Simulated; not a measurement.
# Hyperfine shifts in LiVP2O7 from spin-polarised DFT

Wanted: contact shifts and dipolar anisotropies of 7Li, 31P and 17O in paramagnetic LiVP2O7 at 298 K.

Method: DFT, PBEsol+U, plane-wave PAW, default files (PAW set soft_2), collinear spin, scalar-relativistic.

## 1. Starting point

The cell holds 22 atoms: 2 V, 4 P, 14 O and 2 Li. Its edges and angles: a = 5.051 Å, b = 6.820 Å, c = 8.309 Å, α = 68.0°, β = 87.6°, γ = 87.6°.

The cell is a computed entry of the Materials Project; it need not be the form that is stable at ambient conditions. The atoms were relaxed beforehand at this level of theory at fixed cell, with all moments parallel.

## 2. The ferromagnetic state

With all V moments parallel, the spin density at each nucleus is that of the fully magnetised paramagnet. A Hubbard U holds the open shell closer to the ion than the plain functional does, which changes how much spin reaches the ligands.

The input, input.yaml:

```yaml
crystal:
  lattice:
    - [5.051263, 0.0, 0.0]
    - [0.279887, 6.81443, 0.0]
    - [0.342571, 3.107927, 7.698538]
  atoms:
    - { symbol: V, position: [0.7578339537, 0.7905838682, 0.2710618828], spin: 2.0 }
    - { symbol: V, position: [0.2402189745, 0.2249306311, 0.729418958], spin: 2.0 }
    - { symbol: P, position: [0.7601699888, 0.8921383059, 0.8299589509] }
    - { symbol: P, position: [0.7220142113, 0.5465411496, 0.685544647] }
    - { symbol: P, position: [0.236429764, 0.1113081477, 0.1744566682] }
    - { symbol: P, position: [0.2811556635, 0.4544761668, 0.3076220577] }
    - { symbol: O, position: [0.582159979, 0.0582425695, 0.697779694] }
    - { symbol: O, position: [0.4395306128, 0.4817203106, 0.6784582949] }
    - { symbol: O, position: [0.7109129771, 0.6664663663, 0.8199861892] }
    - { symbol: O, position: [0.570215033, 0.4966728904, 0.3279182578] }
    - { symbol: O, position: [0.1498241307, 0.2965641671, 0.4723104336] }
    - { symbol: O, position: [0.9512376794, 0.0634795654, 0.2465208337] }
    - { symbol: O, position: [0.8300359133, 0.7061373268, 0.5137624428] }
    - { symbol: O, position: [0.6741103301, 0.848976676, 0.0187897078] }
    - { symbol: O, position: [0.909507923, 0.3578174372, 0.7663216828] }
    - { symbol: O, position: [0.4414303862, 0.9619838586, 0.2932382807] }
    - { symbol: O, position: [0.0549748781, 0.9393447714, 0.7925428414] }
    - { symbol: O, position: [0.1134858851, 0.6576413871, 0.2217864304] }
    - { symbol: O, position: [0.2731607581, 0.1198943106, 0.9899844273] }
    - { symbol: O, position: [0.2877212193, 0.3480475534, 0.163127254] }
    - { symbol: Li, position: [0.2750305904, 0.8277081628, 0.002254154] }
    - { symbol: Li, position: [0.7956451489, 0.1833363775, 0.431054911] }
magnetization:
  spin_polarized: true
kpoints:
  mp_grid: { grid: [5, 4, 3] }
scf:
  lower_state_search: "off"
  occupations: { method: fermi_dirac, width: 0.02 }
hamiltonian:
  xc: pbesol
  hubbard: [{ species: V, l: d, u_eff: 3.25 }]
output:
  efg:
    contact_densities: true
    quadrupole_moments_barn: { V: -0.052, O: -0.02558, Li: -0.0401 }
  forces: false
  write_density: true
  write_potential: true
  elf: true
  volumetric_format: npy
```

The run is started by

```
$ dft run input.yaml --threads 4 --pin off --max-ram 16384MiB --backend cpu --events-out ev --progress --plain --runs-dir out
```

Numbers of over 12 decimals in the logs are rounded to 6 here.

Log:

```text
[a pick of lines, long numbers rounded; other set-up, energy and force rows are left out]
Functional definition: PBEsol
Crystal: 22 atoms, lattice volume = 264.995 Å³
Basis set: ecut = 420 eV, 5187 PW (Γ)
Symmetry: 1 space group operations
Magnetic group: BNS 1.1 (UNI 1), of the structure as read, at distance tolerance 6.4e-5 Å
k-points: 31 of 60 (time reversal used)
Functional: x = pbesol(κ = 0.804, μ = 0.123457), c = pbesol(β = 0.046)
SCF iter   1: F=—  HF=-17011.506583 eV  |F-HF|=—  |Δ(HF+E_count)|=         —  Δρ=1.04e-1 (↑1.04e-1 ↓5.61e-2)  dr2=1.10e2  dr2_m=2.38e0  M=4.795 μB ∫|m|=6.955 μB  β_m=1.00  ethr=3.10e-3  ⟨swp⟩=7.0  Hψ=25919  notcnv=0  defer=327
preconditioner: auto → Kerker (q_TF=auto, 2.441 Å⁻¹)  [metal: Δε(μ)=0.004 eV  Ē_g=14.289 eV  σ=0.020 eV  W_gap=0.05  n_scr=60 (ndim 8)  ℏωp=24.6 eV  f_vac=0.081  D(μ)=14.65/eV (n_scr^D=144)]
SCF iter   2: F=—  HF=-17001.741681 eV  |F-HF|=—  |Δ(HF+E_count)|=    9.76e0  Δρ=4.30e-2 (↑4.30e-2 ↓3.59e-2)  dr2=1.62e1  dr2_m=7.22e-1  M=4.000 μB ∫|m|=5.256 μB  β_m=0.30  ethr=3.10e-3  ⟨swp⟩=3.5  Hψ=12220  notcnv=0  defer=981
SCF iter   3: F=—  HF=-16999.949164 eV  |F-HF|=—  |Δ(HF+E_count)|=    1.79e0  Δρ=2.84e-2 (↑2.84e-2 ↓2.26e-2)  dr2=7.24e0  dr2_m=4.51e-1  M=4.000 μB ∫|m|=5.189 μB  β_m=0.30  ethr=3.10e-3  ⟨swp⟩=2.7  Hψ=9521  notcnv=0  defer=981
SCF iter   4: F=—  HF=-16999.177780 eV  |F-HF|=—  |Δ(HF+E_count)|=   7.71e-1  Δρ=1.69e-2 (↑1.69e-2 ↓1.55e-2)  dr2=2.08e0  dr2_m=2.89e-1  M=4.000 μB ∫|m|=4.998 μB  β_m=0.30  ethr=3.10e-3  ⟨swp⟩=2.9  Hψ=9270  notcnv=0  defer=1075
SCF iter   5: F=—  HF=-16999.259818 eV  |F-HF|=—  |Δ(HF+E_count)|=   8.20e-2  Δρ=1.30e-2 (↑1.30e-2 ↓8.20e-3)  dr2=6.59e-1  dr2_m=2.24e-1  M=4.000 μB ∫|m|=4.748 μB  β_m=0.30  ethr=1.53e-3  ⟨swp⟩=3.5  Hψ=7326  notcnv=0  defer=1085
SCF iter   6: F=—  HF=-16999.446655 eV  |F-HF|=—  |Δ(HF+E_count)|=   1.87e-1  Δρ=9.86e-3 (↑9.86e-3 ↓7.22e-3)  dr2=3.52e-1  dr2_m=1.31e-1  M=4.000 μB ∫|m|=4.638 μB  β_m=0.30  ethr=4.85e-4  ⟨swp⟩=3.6  Hψ=8458  notcnv=0  defer=1112
SCF iter   7: F=—  HF=-16999.563445 eV  |F-HF|=—  |Δ(HF+E_count)|=   1.17e-1  Δρ=7.03e-3 (↑3.55e-3 ↓7.03e-3)  dr2=1.48e-1  dr2_m=5.52e-2  M=4.000 μB ∫|m|=4.622 μB  β_m=1.00  ethr=2.59e-4  ⟨swp⟩=3.2  Hψ=9909  notcnv=0  defer=1112
SCF iter   8: F=—  HF=-16999.647276 eV  |F-HF|=—  |Δ(HF+E_count)|=   8.38e-2  Δρ=2.42e-3 (↑1.58e-3 ↓2.42e-3)  dr2=5.28e-2  dr2_m=1.59e-3  M=4.000 μB ∫|m|=4.520 μB  β_m=0.30  ethr=1.09e-4  ⟨swp⟩=3.5  Hψ=10265  notcnv=0  defer=1112
SCF iter   9: F=—  HF=-16999.689942 eV  |F-HF|=—  |Δ(HF+E_count)|=   4.27e-2  Δρ=1.53e-3 (↑1.47e-3 ↓1.53e-3)  dr2=1.54e-2  dr2_m=2.62e-3  M=4.000 μB ∫|m|=4.472 μB  β_m=0.30  ethr=3.88e-5  ⟨swp⟩=3.9  Hψ=7371  notcnv=0  defer=1112
SCF iter  10: F=—  HF=-16999.714855 eV  |F-HF|=—  |Δ(HF+E_count)|=   2.49e-2  Δρ=1.32e-3 (↑1.32e-3 ↓1.21e-3)  dr2=1.14e-2  dr2_m=2.26e-3  M=4.000 μB ∫|m|=4.442 μB  β_m=0.65  ethr=1.13e-5  ⟨swp⟩=3.1  Hψ=5297  notcnv=0  defer=1112
[...]
SCF iter  28: F=—  HF=-16999.758699 eV  |F-HF|=—  |Δ(HF+E_count)|=   2.46e-6  Δρ=9.34e-6 (↑9.34e-6 ↓2.49e-6)  dr2=2.42e-7  dr2_m=4.92e-8  M=4.000 μB ∫|m|=4.327 μB  β_m=1.00  ethr=2.09e-10  ⟨swp⟩=2.4  Hψ=9040  notcnv=0  defer=1093
SCF iter  29: F=—  HF=-16999.758701 eV  |F-HF|=—  |Δ(HF+E_count)|=   1.38e-6  Δρ=8.33e-6 (↑8.33e-6 ↓2.81e-6)  dr2=2.30e-7  dr2_m=3.60e-8  M=4.000 μB ∫|m|=4.327 μB  β_m=0.81  ethr=1.78e-10  ⟨swp⟩=2.3  Hψ=9004  notcnv=0  defer=1093
SCF iter  30: F=—  HF=-16999.758703 eV  |F-HF|=—  |Δ(HF+E_count)|=   2.15e-6  Δρ=4.70e-6 (↑4.70e-6 ↓1.69e-6)  dr2=1.65e-7  dr2_m=1.24e-8  M=4.000 μB ∫|m|=4.327 μB  β_m=1.00  ethr=1.69e-10  ⟨swp⟩=2.9  Hψ=9569  notcnv=0  defer=1093
SCF iter  31: F=—  HF=-16999.758704 eV  |F-HF|=—  |Δ(HF+E_count)|=   7.46e-7  Δρ=3.26e-6 (↑3.26e-6 ↓1.78e-6)  dr2=1.22e-7  dr2_m=3.79e-9  M=4.000 μB ∫|m|=4.327 μB  β_m=1.00  ethr=1.21e-10  ⟨swp⟩=3.0  Hψ=10769  notcnv=0  defer=1093
iter 32 met the thresholds in force, and the SCF goes on: an eigenvalue changes by 0.70 meV, over its tolerance of 0.50 meV (output.eigenvalues, Limitations)
SCF iter  32: F=-16999.758704 eV  HF=-16999.758704 eV  |F-HF|=4.26e-8  |Δ(HF+E_count)|=   5.87e-8  Δρ=2.89e-6 (↑2.89e-6 ↓1.73e-6)  dr2=7.15e-8  dr2_m=2.81e-9  M=4.000 μB ∫|m|=4.327 μB  β_m=1.00  ethr=7.35e-11  ⟨swp⟩=16.0  Hψ=30196  notcnv=0
iter 33 met the thresholds in force, and the SCF goes on: an eigenvalue changes by 0.58 meV, over its tolerance of 0.50 meV (output.eigenvalues, Limitations)
SCF iter  33: F=-16999.758704 eV  HF=-16999.758704 eV  |F-HF|=2.49e-8  |Δ(HF+E_count)|=   8.15e-8  Δρ=2.00e-6 (↑2.00e-6 ↓1.49e-6)  dr2=4.69e-8  dr2_m=1.13e-9  M=4.000 μB ∫|m|=4.327 μB  β_m=1.00  ethr=5.26e-11  ⟨swp⟩=1.5  Hψ=15074  notcnv=0
SCF iter  34: F=-16999.758704 eV  HF=-16999.758704 eV  |F-HF|=1.90e-7  |Δ(HF+E_count)|=   5.62e-8  Δρ=4.25e-6 (↑4.25e-6 ↓3.54e-6)  dr2=2.05e-7  dr2_m=1.27e-9  M=4.000 μB ∫|m|=4.327 μB  β_m=1.00  ethr=3.45e-11  ⟨swp⟩=3.2  Hψ=10061  notcnv=0  κ⁻¹=1.0e0(r=1)
SCF iter  35: F=-16999.758704 eV  HF=-16999.758704 eV  |F-HF|=7.64e-9  |Δ(HF+E_count)|=   4.92e-8  Δρ=1.28e-6 (↑1.28e-6 ↓8.94e-7)  dr2=1.15e-8  dr2_m=5.56e-10  M=4.000 μB ∫|m|=4.327 μB  ethr=3.45e-11  ⟨swp⟩=1.9  Hψ=17261  notcnv=0
SCF 1 converged in 35 iterations: F = -16999.758704 eV  dr2 = 1.15e-8
[...]
atom   4  P  V_zz =    +4.903654   η = 0.0647   by run symmetry: allowed
            electrostatic potential = -1488.211205 V   contact ρ = 15949.412011 e/Å³   contact ρ_s (e/Å³): all electrons +0.289015, valence +0.282849
  atom   5  P  V_zz =    +4.848201   η = 0.2455   by run symmetry: allowed
            electrostatic potential = -1488.211842 V   contact ρ = 15949.461709 e/Å³   contact ρ_s (e/Å³): all electrons +0.072163, valence +0.071626
  atom   6  P  V_zz =    +4.688778   η = 0.2541   by run symmetry: allowed
            electrostatic potential = -1487.979118 V   contact ρ = 15949.985501 e/Å³   contact ρ_s (e/Å³): all electrons +0.274325, valence +0.268151
  atom   7  O  V_zz =    +9.101636   η = 0.5031   by run symmetry: allowed   C_q = -5.6296 MHz
            electrostatic potential = -619.260336 V   contact ρ = 2142.582944 e/Å³   contact ρ_s (e/Å³): all electrons -0.057460, valence -0.070847
  atom   8  O  V_zz =    +9.726813   η = 0.2167   by run symmetry: allowed   C_q = -6.0162 MHz
            electrostatic potential = -619.686393 V   contact ρ = 2142.386050 e/Å³   contact ρ_s (e/Å³): all electrons -0.100480, valence -0.105269
  atom   9  O  V_zz =   +13.960459   η = 0.2469   by run symmetry: allowed   C_q = -8.6348 MHz
            electrostatic potential = -618.314720 V   contact ρ = 2140.931913 e/Å³   contact ρ_s (e/Å³): all electrons +0.007096, valence -0.001330
  atom  10  O  V_zz =    +8.984286   η = 0.5773   by run symmetry: allowed   C_q = -5.5570 MHz
            electrostatic potential = -619.384555 V   contact ρ = 2142.664712 e/Å³   contact ρ_s (e/Å³): all electrons -0.045113, valence -0.052618
  atom  11  O  V_zz =    +8.812035   η = 0.4560   by run symmetry: allowed   C_q = -5.4504 MHz
            electrostatic potential = -619.207237 V   contact ρ = 2142.369712 e/Å³   contact ρ_s (e/Å³): all electrons -0.036385, valence -0.040315
  atom  12  O  V_zz =    +8.683275   η = 0.6819   by run symmetry: allowed   C_q = -5.3708 MHz
            electrostatic potential = -619.592200 V   contact ρ = 2142.591209 e/Å³   contact ρ_s (e/Å³): all electrons -0.068249, valence -0.074209
  atom  13  O  V_zz =    +9.067371   η = 0.2189   by run symmetry: allowed   C_q = -5.6084 MHz
            electrostatic potential = -619.576680 V   contact ρ = 2142.656511 e/Å³   contact ρ_s (e/Å³): all electrons -0.087034, valence -0.111094
  atom  14  O  V_zz =    +9.875204   η = 0.3124   by run symmetry: allowed   C_q = -6.1080 MHz
            electrostatic potential = -619.300257 V   contact ρ = 2141.892214 e/Å³   contact ρ_s (e/Å³): all electrons -0.076208, valence -0.088325
  atom  15  O  V_zz =    +9.650088   η = 0.0152   by run symmetry: allowed   C_q = -5.9688 MHz
            electrostatic potential = -619.716878 V   contact ρ = 2142.316028 e/Å³   contact ρ_s (e/Å³): all electrons -0.071671, valence -0.090969
  atom  16  O  V_zz =    +9.726922   η = 0.3806   by run symmetry: allowed   C_q = -6.0163 MHz
            electrostatic potential = -619.720582 V   contact ρ = 2142.399245 e/Å³   contact ρ_s (e/Å³): all electrons -0.119740, valence -0.119274
  atom  17  O  V_zz =    +9.031655   η = 0.2571   by run symmetry: allowed   C_q = -5.5863 MHz
            electrostatic potential = -619.239871 V   contact ρ = 2142.421913 e/Å³   contact ρ_s (e/Å³): all electrons -0.027059, valence -0.037167
  atom  18  O  V_zz =    +9.645008   η = 0.4453   by run symmetry: allowed   C_q = -5.9656 MHz
            electrostatic potential = -619.222385 V   contact ρ = 2141.877925 e/Å³   contact ρ_s (e/Å³): all electrons -0.074319, valence -0.074992
  atom  19  O  V_zz =   +10.507238   η = 0.3776   by run symmetry: allowed   C_q = -6.4990 MHz
            electrostatic potential = -619.628045 V   contact ρ = 2141.358466 e/Å³   contact ρ_s (e/Å³): all electrons -0.174081, valence -0.160962
  atom  20  O  V_zz =   +13.184580   η = 0.4619   by run symmetry: allowed   C_q = -8.1549 MHz
            electrostatic potential = -618.308670 V   contact ρ = 2141.552276 e/Å³   contact ρ_s (e/Å³): all electrons +0.040724, valence +0.038266
  atom  21  Li V_zz =    +0.126899   η = 0.3660   by run symmetry: allowed   C_q = -0.1230 MHz
            electrostatic potential = -167.666384 V   contact ρ = 93.034396 e/Å³   contact ρ_s (e/Å³): all electrons +0.002950, valence +0.002942
  atom  22  Li V_zz =    -0.103791   η = 0.7406   by run symmetry: allowed   C_q = +0.1006 MHz
            electrostatic potential = -166.888487 V   contact ρ = 92.805337 e/Å³   contact ρ_s (e/Å³): all electrons +0.003890, valence +0.003793
--- Band table (eV; the first three rows and the last of 62) ---
  k-point 0 ↑: bands = ["-60.0868", "-60.0424", "-39.0845", "-38.5548", "-34.1647", "-34.1617", "-34.1317", "-33.9862", "-33.7501", "-33.7201", "-17.3378", "-17.2110", "-15.9651", "-15.9031", "-14.8172", "-14.6247", "-14.2349", "-14.0899", "-13.9837", "-13.9427", "-13.9202", "-13.7330", "-13.6593", "-13.6103", "-6.0583", "-5.8563", "-3.9150", "-3.3948", "-2.6034", "-2.4411", "-2.1772", "-1.9747", "-1.8288", "-1.7189" [...]
  k-point 1 ↑: bands = ["-60.0868", "-60.0424", "-39.0845", "-38.5548", "-34.1647", "-34.1617", "-34.1317", "-33.9862", "-33.7501", "-33.7201", "-17.3051", "-17.2371", "-15.9700", "-15.9340", "-14.7626", "-14.6666", "-14.1935", "-14.1014", "-13.9880", "-13.9515", "-13.8721", "-13.7741", "-13.6585", "-13.6123", "-6.1039", "-5.8880", "-3.7184", "-3.4403", "-2.6629", "-2.5524", "-2.2064", "-2.0513", "-1.8052", "-1.7175" [...]
  k-point 2 ↑: bands = ["-60.0868", "-60.0424", "-39.0845", "-38.5548", "-34.1647", "-34.1617", "-34.1317", "-33.9862", "-33.7501", "-33.7201", "-17.2995", "-17.2041", "-16.0389", "-15.9880", "-14.7260", "-14.5769", "-14.2186", "-14.1024", "-13.9916", "-13.9476", "-13.8924", "-13.7565", "-13.6559", "-13.6109", "-6.1465", "-5.9374", "-3.7682", "-3.3653", "-2.6456", "-2.5746", "-2.1178", "-2.0013", "-1.8313", "-1.8120" [...]
  k-point 30 ↓: bands = ["-58.1756", "-58.1435", "-39.0832", "-38.5533", "-32.6691", "-32.5632", "-32.4548", "-32.1574", "-31.4676", "-31.3437", "-17.2263", "-17.2106", "-16.0028", "-15.9277", "-14.6215", "-14.5922", "-14.2676", "-14.1343", "-14.0964", "-13.9815", "-13.8463", "-13.7701", "-13.7253", "-13.6773", "-6.1427", "-5.8905", "-3.2633", "-3.1029", "-2.5401", "-2.4156", "-2.1241", "-1.9289", "-1.7594", "-1.5412 [...]
Occupation matrices written to <dir>
[key lines of the parts left out:]
SCF converged after 35 iterations
Magnetization: 4.0000 μB (70.0000 up, 66.0000 down)
Free energy (F): -16999.758704 eV
Fermi energy:    5.663200 eV
```

It took 3.3 min on 4 threads of Arm Neoverse V1, shared host; peak memory 1.7 GiB; 13 min of CPU time.

The cell holds 4.00 μB on 2 V, so S = 1.00. The contact field is B = (2μ₀/3) μB ρ_s, 7.769 T for 1 e/Å³, and A_iso = γB/(2πS) sums over all ions. The valence part leaves out the polarisation of the shells that the files keep in the core (H has none; for Li and Na most or all inner electrons count as valence):

| site | atom | atoms in cell | links to V | field (T) | valence part (T) | A_iso (MHz) |
| --- | --- | --- | --- | --- | --- | --- |
| Li(1) | 21 | 1 | 3 V through links of 88 to 90° (2) and 109 to 112° (2) | 0.0229 | 0.0229 | 0.379 |
| Li(2) | 22 | 1 | 4 V through links of 110 to 117° (3) and 122° (1) | 0.0302 | 0.0295 | 0.500 |
| P(1) | 3 | 1 | 3 V through links of 129 to 132° (2) and 152° (1) | 1.70 | 1.66 | 29.4 |
| P(2) | 4 | 1 | 3 V through links of 137 to 144° (3) | 2.25 | 2.20 | 38.7 |
| P(3) | 5 | 1 | 3 V through links of 124° (1), 138° (1) and 159° (1) | 0.561 | 0.556 | 9.67 |
| P(4) | 6 | 1 | 3 V through links of 129 to 138° (3) | 2.13 | 2.08 | 36.8 |
| O(1) | 7 | 1 | bonded to 1 V at 2.09 Å | -0.446 | -0.550 | 2.58 |
| O(2) | 8 | 1 | bonded to 1 V at 1.95 Å | -0.781 | -0.818 | 4.51 |
| O(3) | 9 | 1 | no V within 3.2 Å | 0.0551 | -0.0103 | -0.318 |
| O(4) | 10 | 1 | bonded to 1 V at 2.13 Å | -0.350 | -0.409 | 2.02 |
| O(5) | 11 | 1 | bonded to 1 V at 2.07 Å | -0.283 | -0.313 | 1.63 |
| O(6) | 12 | 1 | bonded to 1 V at 2.08 Å | -0.530 | -0.577 | 3.06 |
| O(7) | 13 | 1 | bonded to 1 V at 1.92 Å | -0.676 | -0.863 | 3.90 |
| O(8) | 14 | 1 | bonded to 1 V at 2.04 Å | -0.592 | -0.686 | 3.42 |
| O(9) | 15 | 1 | bonded to 1 V at 1.94 Å | -0.557 | -0.707 | 3.22 |
| O(10) | 16 | 1 | bonded to 1 V at 1.98 Å | -0.930 | -0.927 | 5.37 |
| O(11) | 17 | 1 | bonded to 1 V at 2.07 Å | -0.210 | -0.289 | 1.21 |
| O(12) | 18 | 1 | bonded to 1 V at 2.07 Å | -0.577 | -0.583 | 3.33 |
| O(13) | 19 | 1 | bonded to 1 V at 2.02 Å | -1.35 | -1.25 | 7.81 |
| O(14) | 20 | 1 | no V within 3.2 Å | 0.316 | 0.297 | -1.83 |

Spin density in the bc plane at fractional x = 0.273, with atoms of V and P and O and Li within 0.2 Å of it.

Ten even steps from '_' (0.0 e/Å³) to '@' (1.9 e/Å³), each cell a mean:
```
______________________________________
______________________________________
______________________________________
____..________________________________
__..--==--..__________________________
____::##@@==__________________________
______::%%**..________________________
______..--==::________________________
______________________________________
______________________________________
______________________________________
______________________________________
______________________________________
______________________________________
______________________________________
______________________________________
______________________________________
______________________________________
______________________________________
______________________________________
______________________________________
______________________________________
______________________________________
```
Columns run along b (6.8 Å), rows up along c (8.3 Å). Atoms in or near the plane, at fractional coordinates: V at (0.22, 0.73), P at (0.11, 0.17), P at (0.45, 0.31), O at (0.12, 0.99), O at (0.35, 0.16), Li at (0.83, 0.00).

[end of part 1 of 2]

[Logs are printed without paths, hosts, clocks, repeated set-up lines and the standing remarks that a program may print on its own settings, such as how far it seeks lower states.]

[Hosts, paths, dates, database ids (printed as entryN), source tags and the programs' standing remarks are cut or masked in the printed files.]
